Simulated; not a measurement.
## Charge state −1 of V_Br (site 2) in BaBr2 (Pnma)

How does the lattice of BaBr2 (Pnma) respond to V_Br (site 2) at charge −1, and which states lie at the filling edge? The model is a cell of 72 host atoms with 1 Br taken out.

Method: plane-wave PAW DFT, PBEsol; relaxation and single points of a defect supercell at fixed charge in a uniform background.

**1. Starting point**

The cell holds 71 atoms: 24 Ba and 47 Br. Its edges and angles: a = 16.302 Å, b = 14.718 Å, c = 9.828 Å, α = 90.0°, β = 90.0°, γ = 90.0°. It derives from BaBr2 (space group Pnma). Nearest the centre at fractional (0.514, 0.417, 0.169): Ba49 at 3.34 Å, Ba2 at 3.36 Å, Ba14 at 3.36 Å, Ba40 at 3.71 Å, Ba52 at 3.71 Å, Br45 at 3.76 Å, Br56 at 3.76 Å, Br11 at 3.81 Å. The cell carries charge −1.

As a file:

```xyz
71
Lattice="16.3018 0.0000 0.0000 0.0000 14.7176 0.0000 0.0000 0.0000 9.8277" Properties=species:S:1:pos:R:3 pbc="T T T"
Ba    2.0172    1.2265    8.6719
Ba    6.1337    3.6794    1.1558
Ba    6.0927    1.2265    6.0697
Ba    2.0582    3.6794    3.7580
Br    0.2272    1.2265    1.6626
Br    7.9237    3.6794    8.1651
Br    4.3027    1.2265    3.2512
Br    3.8482    3.6794    6.5765
Br    2.9101    3.6794    0.6902
Br    5.2408    1.2265    9.1375
Br    6.9855    3.6794    4.2237
Br    1.1654    1.2265    5.6041
Ba    2.0172    6.1323    8.6719
Ba    6.1337    8.5853    1.1558
Ba    6.0927    6.1323    6.0697
Ba    2.0582    8.5853    3.7580
Br    0.2272    6.1323    1.6626
Br    7.9237    8.5853    8.1651
Br    4.3027    6.1323    3.2512
Br    3.8482    8.5853    6.5765
Br    2.9101    8.5853    0.6902
Br    5.2408    6.1323    9.1375
Br    6.9855    8.5853    4.2237
Br    1.1654    6.1323    5.6041
Ba    2.0172   11.0382    8.6719
Ba    6.1337   13.4911    1.1558
Ba    6.0927   11.0382    6.0697
Ba    2.0582   13.4911    3.7580
Br    0.2272   11.0382    1.6626
Br    7.9237   13.4911    8.1651
Br    4.3027   11.0382    3.2512
Br    3.8482   13.4911    6.5765
Br    2.9101   13.4911    0.6902
Br    5.2408   11.0382    9.1375
Br    6.9855   13.4911    4.2237
Br    1.1654   11.0382    5.6041
Ba   10.1681    1.2265    8.6719
Ba   14.2845    3.6794    1.1558
Ba   14.2435    1.2265    6.0697
Ba   10.2091    3.6794    3.7580
Br    8.3781    1.2265    1.6626
Br   16.0745    3.6794    8.1651
Br   12.4535    1.2265    3.2512
Br   11.9991    3.6794    6.5765
Br   11.0609    3.6794    0.6902
Br   13.3917    1.2265    9.1375
Br   15.1364    3.6794    4.2237
Br    9.3163    1.2265    5.6041
Ba   10.1681    6.1323    8.6719
Ba   14.2845    8.5853    1.1558
Ba   14.2435    6.1323    6.0697
Ba   10.2091    8.5853    3.7580
Br   16.0745    8.5853    8.1651
Br   12.4535    6.1323    3.2512
Br   11.9991    8.5853    6.5765
Br   11.0609    8.5853    0.6902
Br   13.3917    6.1323    9.1375
Br   15.1364    8.5853    4.2237
Br    9.3163    6.1323    5.6041
Ba   10.1681   11.0382    8.6719
Ba   14.2845   13.4911    1.1558
Ba   14.2435   11.0382    6.0697
Ba   10.2091   13.4911    3.7580
Br    8.3781   11.0382    1.6626
Br   16.0745   13.4911    8.1651
Br   12.4535   11.0382    3.2512
Br   11.9991   13.4911    6.5765
Br   11.0609   13.4911    0.6902
Br   13.3917   11.0382    9.1375
Br   15.1364   13.4911    4.2237
Br    9.3163   11.0382    5.6041
```

The host's dielectric constants go in as inputs: (3.83, 3.85, 3.88) for the electrons alone, (11.30, 10.17, 11.19) with the ions, from a response run on this crystal (DFPT, PBEsol) at that run's own cell.

The cell's shortest repeat is 9.8 Å.

The run is spin-polarised, with the moment locked to 2 μB.

**2. Geometry, PBEsol**

Random displacements of about 0.05 Å break the site symmetry at the start, so that the relaxation can reach a distorted minimum if there is one. Forces are taken at one point at (¼, ¼, ¼). The cell holds 1 electron more than the neutral one, with a uniform background that keeps it neutral on the whole. The moment is locked at 2 μB to get this spin state; other moments, where tried, are runs of their own.

qm1_M2.relax/input.yaml

```yaml
crystal:
  lattice:
    - [8.1508802, 0.0, 0.0]
    - [0.0, 4.90586537, 0.0]
    - [0.0, 0.0, 9.8277446]
  atoms:
    - { symbol: Ba, position: [0.24748418, 0.25, 0.88239027] }
    - { symbol: Ba, position: [0.75251582, 0.75, 0.11760973] }
    - { symbol: Ba, position: [0.74748418, 0.25, 0.61760973] }
    - { symbol: Ba, position: [0.25251582, 0.75, 0.38239027] }
    - { symbol: Br, position: [0.02787749, 0.25, 0.16917777] }
    - { symbol: Br, position: [0.97212251, 0.75, 0.83082223] }
    - { symbol: Br, position: [0.52787749, 0.25, 0.33082223] }
    - { symbol: Br, position: [0.47212251, 0.75, 0.66917777] }
    - { symbol: Br, position: [0.35702433, 0.75, 0.07022943] }
    - { symbol: Br, position: [0.64297567, 0.25, 0.92977057] }
    - { symbol: Br, position: [0.85702433, 0.75, 0.42977057] }
    - { symbol: Br, position: [0.14297567, 0.25, 0.57022943] }
  supercell: [2, 3, 1]
  defects: [{ vacancy: 52 }]
total_charge: -1
basis:
  ecutwfc: 420
  xc_grid: 2
hamiltonian:
  xc: pbesol
  pseudopotentials: { kind: paw, paw: { folder: soft_1 }, xc_functional: pbe }
kpoints:
  mp_grid: { grid: [1, 1, 1], shift: [0.25, 0.25, 0.25] }
magnetization:
  spin_polarized: true
  initial_magnetization: 2
  spin_locking: { lock_magnetization: hard }
scf:
  occupations: { method: fixed }
  max_iter: 100
output:
  forces: true
  charged_corrections: { epsilon: [3.83, 3.85, 3.88], static_epsilon: [11.3, 10.17, 11.19] }
relax:
  f_tol: 0.02
  max_steps: 80
  random_displacement: { amplitude: 0.05, seed: 1335 }
checkpoint:
  write: "../qm1_M2.relax.run"
  compress: false
  write_wavefunctions: true
  write_every: 100000
```

The run is started by

```bash
$ dft run input.yaml --threads 8 --pin off --max-ram 15073MiB --backend cpu --events-out ev --progress --plain --runs-dir out
```

Numbers of over 12 decimals in the logs are rounded to 6 here.

What it wrote:

```text
[... repeated set-up lines and file paths are left out, and long positions are rounded to six places ...]
Engine: dft, aarch64-unknown-linux-gnu
Pseudopotentials: kind: paw
Pseudopotential: Ba, paw, valence charge 10, recommended cutoff 420 eV (normal), soft_1/Ba.paw
Pseudopotential: Br, paw, valence charge 7, recommended cutoff 420 eV (normal), soft_1/Br.paw
Functional definition: PBEsol
  exchange = pbesol_x
  correlation = pbesol_c
Crystal: 71 atoms, lattice volume = 2357.899 Å³
Basis set: ecut = 420 eV, 46151 PW (Γ), exchange–correlation on 240×200×144 points (8 copies of the dense FFT grid, shifted against one another)
Bands: 357, of which v1, the nominal top of the filled ones, is band 285 counted from 1 (284 counted from 0)
Symmetry: 1 space group operations
k-points: 1
Non-local potential: Ba, projectors of the file, l = 0: 3, l = 1: 2, l = 2: 2, l = 3: 2
Non-local potential: Br, projectors of the file, l = 0: 2, l = 1: 2, l = 2: 2
PAW form: soft (Blöchl's): semilocal exchange-correlation on the pseudo side does not see the compensation charge
PAW frozen core: Ba, regenerated for the run's functional, and the local potential with it (the file was generated under x = pbe(κ = 0.804, μ = 0.219515), c = pbe(β = 0.066725))
PAW frozen core: Br, regenerated for the run's functional, and the local potential with it (the file was generated under x = pbe(κ = 0.804, μ = 0.219515), c = pbe(β = 0.066725))
PAW one-centre angular grid: Ba, 194 points (default); XC on 64 Gauss nodes
PAW one-centre angular grid: Br, 110 points (default); XC on 64 Gauss nodes
Initial density: superposition of atomic densities (chi_scale 0.1, normalization cell, long waves kept (reshape's long-wave potential 0.27 eV rms))
Starting moments: Σ|m| = 2 μB on 71 of 71 sites
Initial wavefunctions: pseudopotential atomic-orbital guess
Functional: x = pbesol(κ = 0.804, μ = 0.123457), c = pbesol(β = 0.046)
SCF iter   1: F=—  HF=-269500.842005 eV  |F-HF|=—  |Δ(HF+E_count)|=         —  Δρ=1.80e-2 (↑1.80e-2 ↓1.75e-2)  dr2=8.40e1  dr2_m=3.28e-2  M=2.000 μB ∫|m|=2.007 μB  β_m=0.30  ethr=3.10e-3  ⟨swp⟩=7.0  Hψ=2160  notcnv=0  defer=134
preconditioner: auto → Resta (q_TF=auto, 2.153 Å⁻¹)  ε∞=6.3  [insulator: Δε(μ)=0.068 eV  Ē_g=5.623 eV  n_scr=402 (ndim 8)  ℏωp=12.9 eV  f_vac=0.001  ε∞_Penn≈6.3]
spin=Collinear: Resta preconditioning applied to the charge; magnetization (m = ρ↑ − ρ↓) channel mixes plain (no charge-response kernel on spin).
SCF iter   2: F=—  HF=-269484.429217 eV  |F-HF|=—  |Δ(HF+E_count)|=    1.64e1  Δρ=1.14e-2 (↑1.14e-2 ↓1.12e-2)  dr2=3.65e1  dr2_m=1.67e-2  M=2.000 μB ∫|m|=2.011 μB  β_m=0.57  ethr=3.10e-3  ⟨swp⟩=3.0  Hψ=1064  notcnv=0  defer=138
SCF iter   3: F=—  HF=-269470.820699 eV  |F-HF|=—  |Δ(HF+E_count)|=    1.36e1  Δρ=2.91e-3 (↑2.82e-3 ↓2.91e-3)  dr2=2.03e0  dr2_m=7.99e-4  M=2.000 μB ∫|m|=2.065 μB  β_m=0.79  ethr=3.10e-3  ⟨swp⟩=4.5  Hψ=1555  notcnv=0  defer=139
SCF iter   4: F=—  HF=-269470.222554 eV  |F-HF|=—  |Δ(HF+E_count)|=   5.98e-1  Δρ=1.04e-3 (↑1.04e-3 ↓9.90e-4)  dr2=1.79e-1  dr2_m=1.78e-4  M=2.000 μB ∫|m|=2.116 μB  β_m=0.87  ethr=3.56e-4  ⟨swp⟩=6.0  Hψ=1229  notcnv=0  defer=140
SCF iter   5: F=—  HF=-269470.202948 eV  |F-HF|=—  |Δ(HF+E_count)|=   1.96e-2  Δρ=2.29e-4 (↑2.29e-4 ↓2.14e-4)  dr2=1.01e-2  dr2_m=1.20e-5  M=2.000 μB ∫|m|=2.106 μB  β_m=0.94  ethr=3.13e-5  ⟨swp⟩=5.0  Hψ=1043  notcnv=0  defer=140
SCF iter   6: F=—  HF=-269470.208661 eV  |F-HF|=—  |Δ(HF+E_count)|=   5.71e-3  Δρ=5.28e-5 (↑5.02e-5 ↓5.28e-5)  dr2=4.21e-4  dr2_m=2.16e-6  M=2.000 μB ∫|m|=2.100 μB  β_m=0.97  ethr=1.77e-6  ⟨swp⟩=5.0  Hψ=1058  notcnv=0  defer=140
SCF iter   7: F=—  HF=-269470.207916 eV  |F-HF|=—  |Δ(HF+E_count)|=   7.45e-4  Δρ=1.23e-5 (↑1.23e-5 ↓1.23e-5)  dr2=2.56e-5  dr2_m=1.10e-7  M=2.000 μB ∫|m|=2.099 μB  β_m=0.98  ethr=7.39e-8  ⟨swp⟩=4.0  Hψ=1268  notcnv=0  defer=140
SCF iter   8: F=-269470.207922 eV  HF=-269470.207922 eV  |F-HF|=2.89e-7  |Δ(HF+E_count)|=   6.15e-6  Δρ=2.75e-6 (↑2.55e-6 ↓2.75e-6)  dr2=1.42e-6  dr2_m=9.91e-9  M=2.000 μB ∫|m|=2.099 μB  ethr=1.75e-9  ⟨swp⟩=4.5  Hψ=1863  notcnv=0
SCF 1 converged in 8 iterations: F = -269470.207922 eV  dr2 = 1.42e-6
  greatest PAW one-centre occupation: 0.955 electrons in one spin orbital (limit 2), on the Ba atom at site 13 (counted from 0), in its partial waves of l = 0
relax step   1: F+E_penalty+E_count = -269470.20792164 eV  Δ(F+E_penalty+E_count) = +0.000e0 eV  max|allowed force component| = 3.685e-1 eV/Å  Δτ_max = 0.0000 Å  (8 SCF iters, dr2 threshold 1.00e-5 eV, accepted)
[... the SCF cycles and remarks between the steps are left out from here to the last step ...]
relax step   2: F+E_penalty+E_count = -269470.45841379 eV  Δ(F+E_penalty+E_count) = -2.505e-1 eV  max|allowed force component| = 1.021e-1 eV/Å  Δτ_max = 0.1199 Å  (6 SCF iters, dr2 threshold 8.49e-6 eV, accepted)
relax step   3: F+E_penalty+E_count = -269470.48852391 eV  Δ(F+E_penalty+E_count) = -3.011e-2 eV  max|allowed force component| = 1.446e-2 eV/Å  Δτ_max = 0.0460 Å  (6 SCF iters, dr2 threshold 6.52e-7 eV, accepted)
iter 1 solved again at ethr=2.86e-11 eV; its pass at ethr=3.10e-3 eV (dr2=1.63e-7 eV) is discarded
SCF iter   1: F=—  HF=-269470.488524 eV  |F-HF|=—  |Δ(HF+E_count)|=         —  Δρ=9.29e-7 (↑9.29e-7 ↓9.19e-7)  dr2=1.63e-7  dr2_m=7.89e-10  M=2.000 μB ∫|m|=2.102 μB  β_m=0.30  ethr=2.86e-11  ⟨swp⟩=1.0  Hψ=1744  notcnv=0  defer=134
SCF iter   2: F=-269470.488524 eV  HF=-269470.488524 eV  |F-HF|=2.60e-8  |Δ(HF+E_count)|=   1.89e-8  Δρ=6.85e-7 (↑6.85e-7 ↓6.85e-7)  dr2=7.01e-8  dr2_m=3.64e-10  M=2.000 μB ∫|m|=2.102 μB  ethr=1.75e-11  ⟨swp⟩=2.0  Hψ=1310  notcnv=0
SCF 4 converged in 2 iterations: F = -269470.488524 eV  dr2 = 7.01e-8
relax step   4: F+E_penalty+E_count = -269470.48852396 eV  Δ(F+E_penalty+E_count) = -5.448e-8 eV  max|allowed force component| = 1.444e-2 eV/Å  Δτ_max = 0.0000 Å  (2 SCF iters, accepted)
NSCF: frozen V_eff on 1 k-points
the band table was solved once a step of the walk had ended and its energy, with any forces and stress, was formed, with the checks that follow a solve (3450 applications of the Hamiltonian). They found nothing against the state; [...]
SCF converged after 2 iterations
Magnetization: 2.0000 μB (286.0000 up, 284.0000 down)
Absolute magnetization: 2.1112 μB (∫|ρ↑−ρ↓|, with the PAW one-centre terms)
Spin contamination: 0.0014 ħ² per cell (⟨S²⟩ above its minimum at these occupations)
Per-site moments (μB) at R_I (Å): [(0.012032, 1.308502), (0.040278, 1.306714), (0.013353, 1.310483), [... 68 left out ...]
Free energy (F): -269470.488524 eV
Harris-Foulkes:  -269470.488524 eV  (|F-HF|=2.60e-8)
Internal energy: -269470.488524 eV  (E = F + TS)
E sigma→0 (E₀):  -269470.488524 eV
Fermi energy:    8.605543 (↑ 8.633088, ↓ 4.260862) eV
--- Per-component energies (eV) ---
  E_band       = -1885.629749
  E_kinetic    = 10050.566004
  E_local      = -16149.318339  (includes V_loc(G=0)·N_el)
  E_nonlocal   = 4705.157495
  E_hartree    = 4519.526864
  E_xc         = -13915.910618
  E_vxc        = -8250.627696  (∫ρ·V_xc dr)
  E_paw        = -229285.604509  (= ΣΔE_a)
  E_vpaw       = -1280.460938  (= ΣTr[D̂ρ^β])
  E_aug_tail   = -0.000115  (compensation charges beyond the density's cutoff)
  E_ewald      = -29402.876540
  E_core_change = 7.971233  (= ΣΔE_core)
  E_smearing   = -0.000000  (= −TS)
  E_closure    = 0.000000  (closes the sum)
  E_deformation_potential = -12.658278  (in the stress; not in F)
  Σ components = -269470.488524   (vs F -269470.488524, Δ=0.00e0)
--- Forces (eV/Å), atoms counted from 1 ---
  atom   1  Ba    -0.00275774    -0.00255833     0.00415949
  atom   2  Ba    -0.00011183     0.00053494     0.00796697
  [... 8 atoms left out ...]
  atom  11  Br     0.01258803     0.00915136     0.00219168
  [... 2 atoms left out ...]
  atom  14  Ba     0.00159566    -0.00094636    -0.00229521
  [... 7 atoms left out ...]
  atom  22  Br     0.00415769    -0.00500058    -0.00293998
  atom  23  Br     0.00856675    -0.00775486     0.00221287
  [... 16 atoms left out ...]
  atom  40  Ba     0.00075351    -0.00500969    -0.00090526
  [... 4 atoms left out ...]
  atom  45  Br    -0.00213336     0.00400966     0.00019947
  [... 3 atoms left out ...]
  atom  49  Ba    -0.00424356     0.00038074     0.00389090
  [... 2 atoms left out ...]
  atom  52  Ba    -0.00006207     0.00495686    -0.00064830
  [... 3 atoms left out ...]
  atom  56  Br    -0.00759716    -0.00438943     0.00223336
  [... 15 atoms left out ...]
  max |Σ_I F_I| component: 1.46e-4 eV/Å
--- Charged-cell corrections in eV (Makov–Payne, q = -1.000 e, ε = [11.300, 10.170, 11.190]) ---
  F (periodic)     = -269470.488524  (uncorrected; the corrections below are reported, never added to it)
  E_corr1          = +0.129726  (monopole, q²α_M/2ε̄L, of the cell on which ε is isotropic)
  F Makov-Payne    = -269470.358798  (F + E_corr1; no measured alignment; for a localised charge, not one spread in a band: unchecked)
  no potential alignment in this run, which stands beside a crystal: run the host's input off dft write-host-input, and read the two finished runs by dft place-levels (neither reads a slab, a wire or a sheet, whose cell leaves a vacuum)
--- Band table (eV) ---
  k-point 0 ↑: bands = ["-21.3675", "-21.3610", "-21.3605", "-21.3572", [... 349 left out ...] "10.5744", "10.6011", "10.6132", "10.6485"]
  k-point 0 ↓: bands = ["-21.3602", "-21.3535", "-21.3525", "-21.3493", [... 349 left out ...] "10.6070", "10.6362", "10.6501", "10.6951"]
--- Relaxed structure (4 steps of the walk, 4 accepted, 0 SCFs on fresh bases) ---
  F+E_penalty+E_count = -269470.48852396 eV   max|allowed force component| = 1.444e-2 eV/Å
  atoms:
    - { symbol: Ba, position: [0.123568, 0.082879, 0.879652] }
    - { symbol: Ba, position: [0.375699, 0.247656, 0.117652] }
    [... 8 atoms left out ...]
    - { symbol: Br, position: [0.430243, 0.251489, 0.426972] }
    [... 2 atoms left out ...]
    - { symbol: Ba, position: [0.374926, 0.585262, 0.118049] }
    [... 7 atoms left out ...]
    - { symbol: Br, position: [0.322148, 0.416550, 0.931615] }
    - { symbol: Br, position: [0.430481, 0.581479, 0.426918] }
    [... 16 atoms left out ...]
    - { symbol: Ba, position: [0.628920, 0.247643, 0.385215] }
    [... 4 atoms left out ...]
    - { symbol: Br, position: [0.676156, 0.252365, 0.072104] }
    [... 3 atoms left out ...]
    - { symbol: Ba, position: [0.623144, 0.416433, 0.878364] }
    [... 2 atoms left out ...]
    - { symbol: Ba, position: [0.629196, 0.585020, 0.385153] }
    [... 3 atoms left out ...]
    - { symbol: Br, position: [0.676017, 0.580543, 0.071903] }
    [... 15 atoms left out ...]
```

The job ended after 3.5 min (8 threads of Arm Neoverse V1, shared host; peak memory 7.9 GiB; 27 min of CPU time).

Step by step:

| step | energy less that of the first step (eV) | largest force component (eV/Å) |
| --- | --- | --- |
| 1 | 0.0000 | 0.3685 |
| 2 | -0.2505 | 0.1021 |
| 3 | -0.2806 | 0.0145 |
| 4 | -0.2806 | 0.0144 |

The atoms that moved most (Å, from the sites as typed, ahead of the random displacement, the mean shift of all atoms taken out):

| atom | dx | dy | dz | length |
| --- | --- | --- | --- | --- |
| Ba52 | 0.049 | 0.029 | 0.027 | 0.063 |
| Ba40 | 0.045 | -0.031 | 0.028 | 0.061 |
| Br45 | -0.037 | 0.039 | 0.018 | 0.057 |
| Br56 | -0.039 | -0.037 | 0.016 | 0.056 |
| Br23 | 0.034 | -0.023 | -0.028 | 0.050 |
| Br11 | 0.030 | 0.026 | -0.028 | 0.048 |
| Ba49 | -0.008 | 0.000 | -0.040 | 0.041 |
| Br44 | -0.006 | 0.002 | 0.038 | 0.039 |

The largest force component ends at 0.0144 eV/Å, within the tolerance of 0.02 eV/Å. The energy fell by 0.28 eV, counted from the randomly displaced start.

The atoms nearest to the centre after the run:

| atom | distance (Å) |
| --- | --- |
| Ba49 | 3.367 |
| Ba2 | 3.394 |
| Ba14 | 3.398 |
| Br56 | 3.703 |
| Br45 | 3.708 |
| Br23 | 3.762 |
| Ba52 | 3.765 |
| Br11 | 3.767 |
| Ba40 | 3.770 |

(Part 1 of 2 ends here.)

[Logs are printed without paths, hosts, clocks, repeated set-up lines and the standing remarks that a program may print on its own settings, such as how far it seeks lower states.]

[Hosts, paths, dates, database ids (printed as entryN), source tags and the programs' standing remarks are cut or masked in the printed files.]

[A defect's name tells the site on which it was built; relaxed atoms can leave that site.]

[For some hosts the program warned that the k-mesh of the response run may be too coarse for force constants and the static dielectric constant; such warnings are not shown here.]
